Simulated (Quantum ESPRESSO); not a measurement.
Records of electronic-structure calculations.

## ZnSe (Stilleite): from the cell to the phonon bands

Symmetry: F-43m, No. 216, cubic system. The conventional cell has a = 5.566 Å, b = 5.566 Å, c = 5.566 Å, α = 90.00°, β = 90.00°, γ = 90.00°. Nearest to Zn lie 4 Se at 2.41 Å. Nearest to Se lie 4 Zn at 2.41 Å. Farther neighbours and most contacts between anions are not listed.

| Item | Value |
| --- | --- |
| method | DFT LDA, scalar-relativistic, plane waves, JTH PAW pseudopotentials |
| program | Quantum ESPRESSO 7.5 |
| settings of one run | cutoff 50 Ry, 8×8×8 k-mesh, fixed occupations, response threshold 1.00e-18, field response on, 4×4×4 q-mesh |
| notes | These are harmonic frequencies at zero temperature: anharmonic shifts and linewidths and thermal expansion are left out. |
| space group after relaxation | F-43m |
| volume per atom | 21.6 Å³ |
| gap on the k-mesh | 1.26 eV |
| highest optical zone-centre mode (no LO-TO term) | 219.2 cm⁻¹ |
| highest mode moved by the LO-TO term | 252.7 cm⁻¹ |
| mean high-frequency dielectric constant | 8.14 |
| largest Born charge in size (third of the trace) | 2.04 e |
| mean static dielectric constant | 10.8 |
| q mesh | 4×4×4 |
| lowest mode on the q mesh (acoustic ones at the zone centre apart) | 44.0 cm⁻¹ |
| zero-point energy per atom | 29.9 meV |
| heat capacity at 300 K | 23.5 J/(mol atoms K) |
| vibrational entropy at 300 K | 35.5 J/(mol atoms K) |
| imaginary modes on the q mesh | none |

ZnSe (Stilleite) is dynamically stable on the 4×4×4 mesh; its spectrum reaches 253 cm⁻¹. At the LDA level the optical modes of ZnSe (Stilleite) at the zone centre (no LO-TO term) lie at 219 cm⁻¹.

Measured cost of this study's runs, whether or not they are used above (LDA, ZnSe, 2 atoms), on shared hosts:

| program | run | k-mesh | cutoff | q-mesh | hardware | runs | wall time |
| --- | --- | --- | --- | --- | --- | --- | --- |
| Quantum ESPRESSO's pw.x | SCF | 6×6×6 | 50 Ry | – | 4 MPI ranks of Intel Xeon 6975P-C (Granite Rapids) | 1 | 3.9 s |
| Quantum ESPRESSO's pw.x | cell relaxation | 8×8×8 | 60 Ry | – | 4 MPI ranks of Intel Xeon 6975P-C (Granite Rapids) | 1 | 52 s |
| Quantum ESPRESSO's pw.x | SCF | 8×8×8 | 50 Ry | – | 4 MPI ranks of Intel Xeon 6975P-C (Granite Rapids) | 1 | 5.4 s |
| Quantum ESPRESSO's ph.x | phonons by linear response | 8×8×8 | 50 Ry | 4×4×4 | 4 MPI ranks of Intel Xeon 6975P-C (Granite Rapids) | 1 | 23 min |
| Quantum ESPRESSO's q2r.x | real-space force constants | 8×8×8 | 50 Ry | 4×4×4 | 1 thread of Intel Xeon 6975P-C (Granite Rapids) | 1 | 0.75 s |
| Quantum ESPRESSO's matdyn.x | phonon dispersion | 8×8×8 | 50 Ry | 4×4×4 | 1 thread of Intel Xeon 6975P-C (Granite Rapids) | 2 | 0.66 to 0.7 s each |
| Quantum ESPRESSO's matdyn.x | phonon density of states | 8×8×8 | 50 Ry | 4×4×4 | 1 thread of Intel Xeon 6975P-C (Granite Rapids) | 1 | 5 s |
| Quantum ESPRESSO's dynmat.x | zone-centre modes, IR and Raman | 8×8×8 | 50 Ry | – | 1 thread of Intel Xeon 6975P-C (Granite Rapids) | 3 | 0.65 to 0.68 s each |
| Quantum ESPRESSO's dynmat.x | zone-centre modes, IR and Raman (altered settings) | 8×8×8 | 50 Ry | – | 1 thread of Intel Xeon 6975P-C (Granite Rapids) | 1 | 0.65 s |

Each time is that of one step. Some steps read the files of earlier runs, which need not all be listed here.

[Hosts, paths, dates, database ids (printed as entryN), source tags and the programs' standing remarks are cut or masked in the printed files.]
